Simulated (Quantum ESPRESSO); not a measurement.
## ZnS: valence-band photoemission

Wanted: projected DOS of ZnS, weighted into photoemission and X-ray emission spectra, at several levels of theory.

Program: Quantum ESPRESSO 7.5. Level of theory: DFT, PBE, plane waves, ultrasoft GBRV pseudopotentials, scalar-relativistic, in the first sound run; inputs show where later runs differ. Results are calculated unless marked as measured.

This is a report of a sequence of runs, with most program output left out.

The database entry behind the starting cell differs from later determinations by our own check (about 0.4 % short), so it need not match the best structure at ambient conditions.

### Step 1. Set-up

It takes space group P6_3mc (No. 186, hexagonal). The conventional cell has a = 3.811 Å, b = 3.811 Å, c = 6.234 Å, α = 90.00°, β = 90.00°, γ = 120.00°. Nearest to Zn lie 4 S at 2.31 to 2.40 Å. Nearest to S lie 4 Zn at 2.31 to 2.40 Å. Farther neighbours and most contacts between anions are not listed.

### Step 2. The base run: self-consistent run

First the self-consistent run; potential, DOS and bands follow from it in later steps.

The input, scf.in:

```
&control
  calculation = 'scf'
  prefix = 'pes'
  outdir = './tmp'
  pseudo_dir = './pp'
  tprnfor = .true.
  tstress = .true.
/
&system
  ibrav = 0
  nat = 4
  ntyp = 2
  ecutwfc = 40.0
  ecutrho = 200.0
  occupations = 'smearing'
  nbnd = 38
  smearing = 'fd'
  degauss = 0.00147
/
&electrons
  conv_thr = 2.4e-08
  mixing_beta = 0.5
  electron_maxstep = 120
/
ATOMIC_SPECIES
Zn 65.3800 zn_pbe_v1.uspp.F.UPF
S 32.0600 s_pbe_v1.4.uspp.F.UPF
CELL_PARAMETERS angstrom
 3.811000000 0.000000000 0.000000000
 -1.905500000 3.300422814 0.000000000
 0.000000000 0.000000000 6.234000000
ATOMIC_POSITIONS crystal
Zn 0.666666667 0.333333333 0.500000000
Zn 0.333333333 0.666666667 0.000000000
S 0.666666667 0.333333333 0.885000000
S 0.333333333 0.666666667 0.385000000
K_POINTS automatic
12 12 4 0 0 0
```

Started as:

```
$ OMP_NUM_THREADS=1 mpirun -n 4 pw.x -nk 4 -in scf.in > scf.out
```

It took 22 s on 4 MPI ranks of Intel Xeon Platinum 8488C (Sapphire Rapids), shared host; 85 s of CPU time.

This step gave:

| Property | Result |
| --- | --- |
| free energy | -13218.4418 eV |
| Fermi energy | 7.917 eV |
| pressure | 2.260 GPa |
| gap on the k-mesh | 2.242 eV |

At this level the gap is 2.24 eV on the k-mesh of the self-consistent run, which can miss the band edges.

### Step 3. The base run: levels for the DOS

The levels for the density of states are solved on the fixed potential, without another SCF cycle.

nscf.in, as its differences from scf.in of step 2:

```diff
@@ -1,3 +1,3 @@
 &control
-  calculation = 'scf'
+  calculation = 'nscf'
   prefix = 'pes'
@@ -5,4 +5,3 @@
   pseudo_dir = './pp'
-  tprnfor = .true.
-  tstress = .true.
+  verbosity = 'high'
 /
@@ -23,2 +22,3 @@
   electron_maxstep = 120
+  diago_full_acc = .true.
 /
@@ -37,2 +37,2 @@
 K_POINTS automatic
-12 12 4 0 0 0
+12 12 6 0 0 0
```

Started as:

```
$ OMP_NUM_THREADS=1 mpirun -n 4 pw.x -nk 4 -in nscf.in > nscf.out
```

Wall time 20 s (4 MPI ranks); 77 s of CPU time.

### Step 4. Projected DOS and spectra

projwfc.x splits the states by atom and shell, which the spectra need, since each shell has its own cross section.

The input, projwfc.in:

```
&projwfc
  prefix = 'pes'
  outdir = './tmp'
  filpdos = 'pes'
  ngauss = 0
  degauss = 0.00735
  DeltaE = 0.05
  Emin = -20.08
  Emax = 19.92
/
```

Started as:

```
$ OMP_NUM_THREADS=1 mpirun -n 4 projwfc.x -nk 4 -in projwfc.in > projwfc.out
```

Run time: 2.8 s. Hardware: 4 MPI ranks; 9.7 s of CPU time.

Numbers from this step:

| Quantity | Value |
| --- | --- |
| zero of energy | valence-band maximum |
| gap from the DOS mesh | 2.242 eV |
| share of occupied states in no projected shell | 0.0024 of the occupied states in the window |

The DOS has structure finer than the step of the table below, so its rows give means over 1 eV, whole bins alone (the curve runs from -14.9 to 11.1 eV). Peaks (eV: height): total -12.1: 6.74, -6.2: 30.1, -5.9: 28, -1.4: 4.78; Zn 3d -6.2: 26.8, -5.9: 27.3; S 3p -6.3: 2.98, -4.7: 1.74, -2.9: 1.68, -1.4: 3.68; S 3s -12.1: 4.81; Zn 4p 5.7: 2.01, 6.5: 1.49, 7.3: 2.20, 8.4: 1.63.

The DOS by E, zero at the valence-band maximum; means over each step; values in states/eV/cell:

| E (eV) | total | Zn 3d | S 3p | S 3s | Zn 4p | Zn 4s |
| --- | --- | --- | --- | --- | --- | --- |
| -14 | 0 | 0 | 0 | 0 | 0 | 0 |
| -13 | 0.829 | 0.0135 | 0.00279 | 0.505 | 0.180 | 0.127 |
| -12 | 3.17 | 0.148 | 0.00633 | 2.22 | 0.659 | 0.132 |
| -11 | 0 | 0 | 0 | 0 | 0 | 0 |
| -10 | 0 | 0 | 0 | 0 | 0 | 0 |
| -9 | 0 | 0 | 0 | 0 | 0 | 0 |
| -8 | 0 | 0 | 0 | 0 | 0 | 0 |
| -7 | 0.0979 | 0.0827 | 0.0119 | 7.4e-5 | 9.7e-4 | 0.00207 |
| -6 | 19.5 | 18.0 | 1.10 | 0.0388 | 0.169 | 0.190 |
| -5 | 1.82 | 0.611 | 0.703 | 0.0294 | 0.0973 | 0.369 |
| -4 | 1.75 | 0.332 | 0.855 | 0.0873 | 0.123 | 0.342 |
| -3 | 1.87 | 0.199 | 1.15 | 0.0628 | 0.316 | 0.141 |
| -2 | 3.13 | 0.248 | 2.25 | 0.0430 | 0.477 | 0.0982 |
| -1 | 3.37 | 0.258 | 2.67 | 0.0175 | 0.371 | 0.0373 |
| 0 | 0.450 | 0.0382 | 0.384 | 8.7e-4 | 0.0243 | 0.00141 |
| 1 | 0 | 0 | 0 | 0 | 0 | 0 |
| 2 | 0.00280 | 0 | 5.3e-5 | 9.9e-4 | 3.9e-5 | 0.00171 |
| 3 | 0.189 | 8.1e-4 | 0.0212 | 0.0459 | 0.0381 | 0.0760 |
| 4 | 2.48 | 0.0113 | 0.329 | 0.371 | 0.728 | 0.825 |
| 5 | 1.81 | 0.00815 | 0.343 | 0.117 | 0.569 | 0.519 |
| 6 | 3.00 | 0.0108 | 0.509 | 0.141 | 1.36 | 0.517 |
| 7 | 2.91 | 0.00673 | 0.340 | 0.0756 | 1.69 | 0.147 |
| 8 | 2.33 | 0.00566 | 0.311 | 0.0588 | 1.15 | 0.0840 |
| 9 | 2.54 | 0.00459 | 0.329 | 0.0450 | 0.975 | 0.113 |
| 10 | 1.65 | 0.00203 | 0.119 | 0.0272 | 0.516 | 0.0385 |

This run's widths, added to any smearing of the DOS itself: Gaussian 0.45 eV, Lorentzian 0.1 eV. Intensity against binding energy, zero at the valence-band maximum; values in % of the maximum within 13 eV:

| binding energy (eV) | 21.2 eV | 100 eV | 1486.7 eV | 5950 eV | 8047.8 eV |
| --- | --- | --- | --- | --- | --- |
| -1 | 0.560 | 0.0694 | 0.0746 | 0.0871 | 0.0725 |
| 0 | 8.76 | 0.653 | 0.658 | 0.652 | 0.485 |
| 1 | 67.6 | 4.73 | 4.93 | 5.60 | 4.39 |
| 2 | 55.0 | 4.08 | 4.65 | 7.24 | 6.34 |
| 3 | 32.4 | 2.92 | 3.72 | 7.78 | 7.39 |
| 4 | 21.7 | 3.18 | 4.37 | 11.4 | 11.4 |
| 5 | 18.2 | 4.64 | 5.48 | 9.92 | 9.66 |
| 6 | 93.5 | 99.3 | 99.3 | 56.8 | 36.4 |
| 7 | 2.91 | 2.48 | 2.50 | 1.58 | 1.08 |
| 8 | 0.525 | 0.416 | 0.433 | 0.353 | 0.271 |
| 9 | 0.250 | 0.185 | 0.210 | 0.264 | 0.229 |
| 10 | 0.152 | 0.115 | 0.167 | 0.376 | 0.357 |
| 11 | - | 0.126 | 0.320 | 1.22 | 1.20 |
| 12 | - | 4.79 | 19.3 | 88.2 | 88.1 |
| 13 | - | 0.831 | 3.77 | 18.4 | 18.7 |
| 14 | - | 0.0539 | 0.150 | 0.608 | 0.607 |

Maxima picked by a test of local sharpness, so broad peaks and shoulders can be missing; peaks within 0.45 eV of a curve's cut are left out. Valence peaks, by row:

| photon energy (eV) | binding energy (eV) | height (% of the maximum within 13 eV) | main shell | its share (%) |
| --- | --- | --- | --- | --- |
| 21.2 | 6.115 | 100 | Zn 3d | 63.97 |
| 21.2 | 4.615 | 34.63 | S 3p | 91.71 |
| 21.2 | 1.315 | 78.58 | S 3p | 96.94 |
| 100 | 12.11 | 5.344 | S 3s | 78.64 |
| 100 | 6.015 | 100 | Zn 3d | 98.43 |
| 100 | 4.665 | 5.173 | Zn 3d | 64.01 |
| 100 | 1.315 | 5.513 | S 3p | 70.52 |
| 1487 | 12.16 | 21.78 | S 3s | 90.66 |
| 1487 | 6.015 | 100 | Zn 3d | 97.83 |
| 1487 | 4.615 | 6.952 | Zn 3d | 46.74 |
| 1487 | 1.365 | 5.885 | S 3p | 62.77 |
| 5950 | 12.16 | 100 | S 3s | 94.3 |
| 5950 | 6.065 | 57.27 | Zn 3d | 88.46 |
| 5950 | 4.615 | 18.41 | Zn 4s | 72.22 |
| 5950 | 2.915 | 7.844 | Zn 4s | 39.96 |
| 5950 | 1.465 | 7.549 | S 3p | 46.56 |
| 8048 | 12.16 | 100 | S 3s | 94.28 |
| 8048 | 6.065 | 36.88 | Zn 3d | 82.1 |
| 8048 | 4.615 | 18.81 | Zn 4s | 79.06 |
| 8048 | 2.965 | 7.424 | Zn 4s | 47.82 |

The intensity has structure finer than the step of the table below, so its rows give means over 1 eV, whole bins alone (the curve runs from -14.9 to 1.41 eV). Peaks (eV: height): Zn L-alpha -6.0: 99.8; S K-beta -1.4: 99.9; S K-beta, E along x -1.5: 95.3; S K-beta, E along y -1.5: 95.3; S K-beta, E along z -1.3: 111.

Shapes are the site's partial DOS without matrix elements, which overweights lines from ligand s bands. Table of intensity by emission energy less the core level's binding energy, zero at the valence-band maximum; means over each step; values in % of the unpolarised maximum:

| emission energy less the core level's binding energy (eV) | Zn L-alpha | S K-beta | S K-beta, E along x | S K-beta, E along y | S K-beta, E along z | S L2,3 |
| --- | --- | --- | --- | --- | --- | --- |
| -14 | 0.363 | 0.346 | 0.349 | 0.349 | 0.340 | 1.12 |
| -13 | 0.750 | 0.529 | 0.533 | 0.533 | 0.521 | 31.2 |
| -12 | 1.30 | 0.680 | 0.684 | 0.684 | 0.671 | 75.7 |
| -11 | 0.976 | 0.701 | 0.712 | 0.712 | 0.679 | 5.40 |
| -10 | 1.27 | 0.944 | 0.964 | 0.964 | 0.904 | 0.242 |
| -9 | 2.28 | 1.47 | 1.51 | 1.51 | 1.38 | 0.106 |
| -8 | 5.77 | 2.99 | 3.13 | 3.13 | 2.72 | 0.0652 |
| -7 | 32.0 | 13.9 | 14.9 | 14.9 | 11.9 | 0.0999 |
| -6 | 88.4 | 30.7 | 32.0 | 32.0 | 28.1 | 1.28 |
| -5 | 32.9 | 31.7 | 32.5 | 32.5 | 30.0 | 1.81 |
| -4 | 8.27 | 40.5 | 41.2 | 41.2 | 39.1 | 3.25 |
| -3 | 4.26 | 54.2 | 54.4 | 54.4 | 53.7 | 2.68 |
| -2 | 3.36 | 86.0 | 86.6 | 86.6 | 84.8 | 1.83 |
| -1 | 2.64 | 85.5 | 80.4 | 80.4 | 95.6 | 0.773 |
| 0 | 1.21 | 29.9 | 28.8 | 28.8 | 32.1 | 0.0964 |

Sums over each group's atoms; left-over states aren't shared out by site. Site centres, by row:

| group | element | shell | occupied states | centre of occupied part (eV) | centre up to the window's top (eV) |
| --- | --- | --- | --- | --- | --- |
| Zn1 | Zn | 4s | 1.44 | -5.722 | 1.146 |
| Zn1 | Zn | 4p | 2.419 | -6.036 | 3.936 |
| Zn1 | Zn | 3d | 19.92 | -5.854 | -5.823 |
| S3 | S | 3s | 3.006 | -11.45 | -7.555 |
| S3 | S | 3p | 9.133 | -2.695 | -0.7407 |

Window up to 11.1 eV. Shell moments, by row:

| element | shell | occupied states an atom | centre of occupied part (eV) | rms width of occupied part (eV) | centre up to the window's top (eV) | rms width up to the window's top (eV) |
| --- | --- | --- | --- | --- | --- | --- |
| Zn | 4s | 0.7201 | -5.722 | 3.387 | 1.146 | 5.914 |
| Zn | 4p | 1.209 | -6.036 | 4.727 | 3.936 | 6.37 |
| Zn | 3d | 9.962 | -5.854 | 1.046 | -5.823 | 1.217 |
| S | 3s | 1.503 | -11.45 | 2.557 | -7.555 | 7.521 |
| S | 3p | 4.566 | -2.695 | 1.81 | -0.7407 | 4.246 |

The broadened DOS, unweighted empty DOS has structure finer than the step of the table below, so its rows give means over 0.5 eV, whole bins alone (the curve runs from -0.940 to 10.6 eV). Peaks (eV: height): 4.26: 2.92, 5.76: 3.34, 7.26: 3.31, 8.46: 3.01.

The broadened DOS, unweighted empty DOS by E, zero at the valence-band maximum; means over each step:

E (eV), broadened DOS, unweighted empty DOS (states/eV/cell) and a bar:
```
      1.5       0.00 
      2.0       0.00 
      2.5       0.03 
      3.0       0.17 ##
      3.5       1.03 ###########
      4.0       2.52 ##########################
      4.5       2.57 ##########################
      5.0       1.81 ###################
      5.5       2.70 ############################
      6.0       2.86 #############################
      6.5       2.38 ########################
      7.0       2.93 ##############################
      7.5       2.69 ###########################
      8.0       2.18 ######################
      8.5       2.85 #############################
      9.0       2.53 ##########################
      9.5       2.10 #####################
     10.0       1.75 ##################
```

The spectra weight each projected shell by its atomic cross section (Dirac–Hartree–Slater) and angular factor, for linear light with the analyser at 10° from the polarisation. Broadening, on top of any smearing of the DOS itself: a Gaussian of 0.45 eV and a Lorentzian of 0.1 eV plus 0 times the binding energy (full widths). Curves are cut 10 eV under the photon energy, above any shell that the free atom's threshold puts out of reach, or at the lower edge of the window: 11 eV at 21.2 eV, 14.9 eV at 100 eV, 14.9 eV at 1486.7 eV, 14.9 eV at 5950 eV and 14.9 eV at 8047.8 eV. Dipole terms alone, which is rough above 3 keV; no background, satellites or final-state effects.

Share of each shell in the spectrum's area (%), by photon energy:

| shell | 21.2 eV | 100 eV | 1486.7 eV | 5950 eV | 8047.8 eV |
| --- | --- | --- | --- | --- | --- |
| Zn 4s | 0.2 | 0.4 | 2.9 | 15.7 | 19.7 |
| Zn 4p | 1.5 | 0.1 | 1.0 | 1.8 | 1.6 |
| Zn 3d | 22.1 | 85.9 | 73.2 | 27.0 | 18.1 |
| S 3s | 0.0 | 3.6 | 14.7 | 49.8 | 55.9 |
| S 3p | 76.3 | 10.0 | 8.2 | 5.7 | 4.5 |

Cross sections used, in Mb an electron:

| shell | 21.2 eV | 100 eV | 1486.7 eV | 5950 eV | 8047.8 eV |
| --- | --- | --- | --- | --- | --- |
| Zn 4s | 0.018 | 0.026 | 4.0e-4 | 2.2e-5 | 1.1e-5 |
| Zn 4p | 0.12 | 0.0045 | 9.7e-5 | 2.2e-6 | 8.4e-7 |
| Zn 3d | 0.39 | 0.78 | 0.0011 | 5.4e-6 | 1.5e-6 |
| S 3s | - | 0.12 | 9.8e-4 | 3.4e-5 | 1.5e-5 |
| S 3p | 1.1 | 0.13 | 2.5e-4 | 2.5e-6 | 8.4e-7 |

### Step 5. The base run: bands

The bands are solved at chosen points on the fixed potential.

bands.in, as its differences from nscf.in of step 3:

```diff
@@ -1,3 +1,3 @@
 &control
-  calculation = 'nscf'
+  calculation = 'bands'
   prefix = 'pes'
@@ -36,3 +36,12 @@
 S 0.333333333 0.666666667 0.385000000
-K_POINTS automatic
-12 12 6 0 0 0
+K_POINTS crystal
+93
+ 0.00000000 0.00000000 0.00000000 1
+ 0.05000000 0.00000000 0.00000000 1
+ 0.10000000 0.00000000 0.00000000 1
+ 0.15000000 0.00000000 0.00000000 1
+ 0.20000000 0.00000000 0.00000000 1
+ 0.25000000 0.00000000 0.00000000 1
+ ! [... 85 more points ...]
+ 0.33333300 0.33333300 0.05000000 1
+ 0.33333300 0.33333300 0.00000000 1
```

Started as:

```
$ OMP_NUM_THREADS=1 mpirun -n 4 pw.x -nk 4 -in bands.in > bands.out
```

The job ended after 28 s (4 MPI ranks).

Numbers from this step:

* gap on the path: 2.242 eV
* least direct gap on the path: 2.242 eV
* valence top on path: -4.00e-4 eV

Electronic bands along the path, in eV, zero at the valence-band maximum; v1 is the highest filled band, c1 the lowest empty one:

| point | v4 | v3 | v2 | v1 | c1 | c2 | c3 | c4 |
| --- | --- | --- | --- | --- | --- | --- | --- | --- |
| Γ | -0.86 | -0.01 | -0.01 | 0.00 | 2.24 | 2.99 | 6.28 | 6.28 |
| halfway | -2.25 | -1.62 | -0.54 | -0.51 | 3.94 | 4.04 | 5.95 | 6.52 |
| M | -3.16 | -2.25 | -1.56 | -0.98 | 3.61 | 4.26 | 5.18 | 7.11 |
| halfway | -3.27 | -2.65 | -1.74 | -1.61 | 4.78 | 4.83 | 5.20 | 7.08 |
| K | -3.87 | -2.21 | -2.21 | -2.21 | 4.47 | 5.91 | 5.91 | 7.89 |
| halfway | -2.73 | -2.03 | -0.92 | -0.68 | 4.42 | 4.95 | 5.68 | 6.01 |
| Γ | -0.86 | -0.01 | -0.01 | 0.00 | 2.24 | 2.99 | 6.28 | 6.28 |
| halfway | -0.74 | -0.74 | -0.14 | -0.14 | 3.12 | 3.15 | 6.24 | 6.36 |
| A | -0.45 | -0.45 | -0.45 | -0.45 | 3.50 | 3.50 | 6.70 | 6.70 |
| halfway | -1.66 | -1.66 | -1.11 | -1.11 | 4.29 | 4.29 | 5.74 | 5.74 |
| L | -1.66 | -1.66 | -1.53 | -1.53 | 3.61 | 3.61 | 5.14 | 5.14 |
| halfway | -2.48 | -2.48 | -1.34 | -1.34 | 4.22 | 4.22 | 5.79 | 5.79 |
| H | -3.11 | -3.11 | -1.26 | -1.26 | 4.53 | 4.53 | 6.47 | 6.47 |
| halfway | -1.69 | -1.69 | -1.48 | -1.48 | 4.76 | 4.76 | 5.78 | 5.78 |
| A | -0.45 | -0.45 | -0.45 | -0.45 | 3.50 | 3.50 | 6.70 | 6.70 |
| jump to L | -1.66 | -1.66 | -1.53 | -1.53 | 3.61 | 3.61 | 5.14 | 5.14 |
| halfway | -2.53 | -2.09 | -1.30 | -1.20 | 3.53 | 3.77 | 5.66 | 5.94 |
| M | -3.16 | -2.25 | -1.56 | -0.98 | 3.61 | 4.26 | 5.18 | 7.11 |
| jump to H | -3.11 | -3.11 | -1.26 | -1.26 | 4.53 | 4.53 | 6.47 | 6.47 |
| halfway | -3.65 | -2.50 | -1.73 | -1.73 | 5.07 | 5.23 | 5.23 | 7.42 |
| K | -3.87 | -2.21 | -2.21 | -2.21 | 4.47 | 5.91 | 5.91 | 7.89 |

At this level the gap is 2.24 eV on the path.

The path shows a direct gap of 2.24 eV (valence top at Γ, conduction bottom at Γ).

### Step 6. With PBEsol: self-consistent run

This step: DFT, PBEsol, plane waves, ultrasoft GBRV pseudopotentials, scalar-relativistic (Quantum ESPRESSO 7.5).

The run is repeated with PBEsol on the same cell, to see how much the levels hang on the functional.

Changes to scf.in since step 2:

```diff
@@ -25,4 +25,4 @@
 ATOMIC_SPECIES
-Zn 65.3800 zn_pbe_v1.uspp.F.UPF
-S 32.0600 s_pbe_v1.4.uspp.F.UPF
+Zn 65.3800 zn_pbesol_v1.uspp.F.UPF
+S 32.0600 s_pbesol_v1.4.uspp.F.UPF
 CELL_PARAMETERS angstrom
```

Started as:

```
$ OMP_NUM_THREADS=1 mpirun -n 4 pw.x -nk 4 -in scf.in > scf.out
```

Run time: 23 s. Hardware: 4 MPI ranks.

This step gave:

| Quantity | Value |
| --- | --- |
| free energy | -13207.5871 eV |
| Fermi energy | 7.790 eV |
| pressure | -1.236 GPa |
| gap on the k-mesh | 2.105 eV |

At this level the gap is 2.11 eV on the k-mesh of the self-consistent run, which can miss the band edges.

### Step 7. With PBEsol: levels for the DOS

Changes to nscf.in since step 3:

```diff
@@ -25,4 +25,4 @@
 ATOMIC_SPECIES
-Zn 65.3800 zn_pbe_v1.uspp.F.UPF
-S 32.0600 s_pbe_v1.4.uspp.F.UPF
+Zn 65.3800 zn_pbesol_v1.uspp.F.UPF
+S 32.0600 s_pbesol_v1.4.uspp.F.UPF
 CELL_PARAMETERS angstrom
```

Started as:

```
$ OMP_NUM_THREADS=1 mpirun -n 4 pw.x -nk 4 -in nscf.in > nscf.out
```

Elapsed: 23 s, on 4 MPI ranks; 89 s of CPU time.

Numbers from this step:

| Property | Result |
| --- | --- |
| Fermi energy | 7.789 eV |

### Step 8. Projected DOS and spectra

Changes to projwfc.in since step 4:

```diff
@@ -7,4 +7,4 @@
   DeltaE = 0.05
-  Emin = -20.08
-  Emax = 19.92
+  Emin = -20.21
+  Emax = 19.79
 /
```

Started as:

```
$ OMP_NUM_THREADS=1 mpirun -n 4 projwfc.x -nk 4 -in projwfc.in > projwfc.out
```

Elapsed: 2.6 s, on 4 MPI ranks; 9.2 s of CPU time.

Numbers from this step:

- gap from the DOS mesh: 2.105 eV

Maxima picked by a test of local sharpness, so broad peaks and shoulders can be missing; peaks within 0.45 eV of a curve's cut are left out. Valence peaks, by row:

| photon energy (eV) | binding energy (eV) | height (% of the maximum within 13 eV) | main shell | its share (%) |
| --- | --- | --- | --- | --- |
| 21.2 | 6.248 | 100 | Zn 3d | 71.62 |
| 21.2 | 4.698 | 22.58 | S 3p | 87.05 |
| 21.2 | 3.798 | 12.14 | S 3p | 87.95 |
| 21.2 | 2.948 | 20.07 | S 3p | 92.47 |
| 21.2 | 1.348 | 45.48 | S 3p | 95.77 |
| 40.8 | 12.1 | 8.714 | S 3s | 83.44 |
| 40.8 | 6.198 | 100 | Zn 3d | 98.18 |
| 40.8 | 5.948 | 98.9 | Zn 3d | 99.27 |
| 40.8 | 4.748 | 5.077 | Zn 3d | 67.05 |
| 40.8 | 1.398 | 4.415 | S 3p | 62.65 |
| 100 | 12.1 | 4.657 | S 3s | 71.75 |
| 100 | 6.198 | 100 | Zn 3d | 98.21 |
| 100 | 5.948 | 98.88 | Zn 3d | 99.32 |
| 100 | 4.748 | 4.884 | Zn 3d | 69.73 |
| 100 | 1.398 | 4.426 | S 3p | 64.89 |
| 1487 | 12.1 | 20.22 | S 3s | 89.61 |
| 1487 | 6.198 | 100 | Zn 3d | 97.26 |
| 1487 | 5.948 | 98.48 | Zn 3d | 98.76 |
| 1487 | 4.698 | 6.719 | Zn 3d | 49.42 |
| 1487 | 1.398 | 5.473 | S 3p | 62.88 |
| 5950 | 12.1 | 100 | S 3s | 94.47 |
| 5950 | 6.198 | 73.42 | Zn 3d | 89.45 |
| 5950 | 5.948 | 69.99 | Zn 3d | 93.83 |
| 5950 | 4.698 | 18.61 | Zn 4s | 68.37 |
| 5950 | 2.948 | 7.98 | Zn 4s | 35.22 |
| 5950 | 2.098 | 7.585 | S 3p | 38.59 |
| 5950 | 1.448 | 8.454 | S 3p | 52.79 |

Spectra as before, but with a recipe of its own (widths, and in some runs the light), which changes peak heights and what is resolved: Gaussian 0.2 eV, Lorentzian 0.1 eV plus 0 times the binding energy, unpolarised light, analyser at 90°, Fermi edge at 300 K; some photon energies differ too.

Side by side:

| quantity | this run | base run | difference |
| --- | --- | --- | --- |
| gap from the DOS mesh (eV) | 2.105 | 2.242 | -0.137 |

One result that differs is the gap from the DOS mesh, 2.10 eV against 2.24 eV.

[end of part 1 of 2]

[Logs are printed without paths, hosts, clocks, repeated set-up lines and the standing remarks that a program may print on its own settings, such as how far it seeks lower states.]

[Hosts, paths, dates, database ids (printed as entryN), source tags and the programs' standing remarks are cut or masked in the printed files.]

[Maps of the electrostatic potential energy from the unnamed code leave out the sawtooth potential of an applied field or a dipole correction, so their vacuum need not be flat; work functions include it.]

[Peak lists hold at most the 14 tallest peaks of each spectrum; further lines can be left out.]
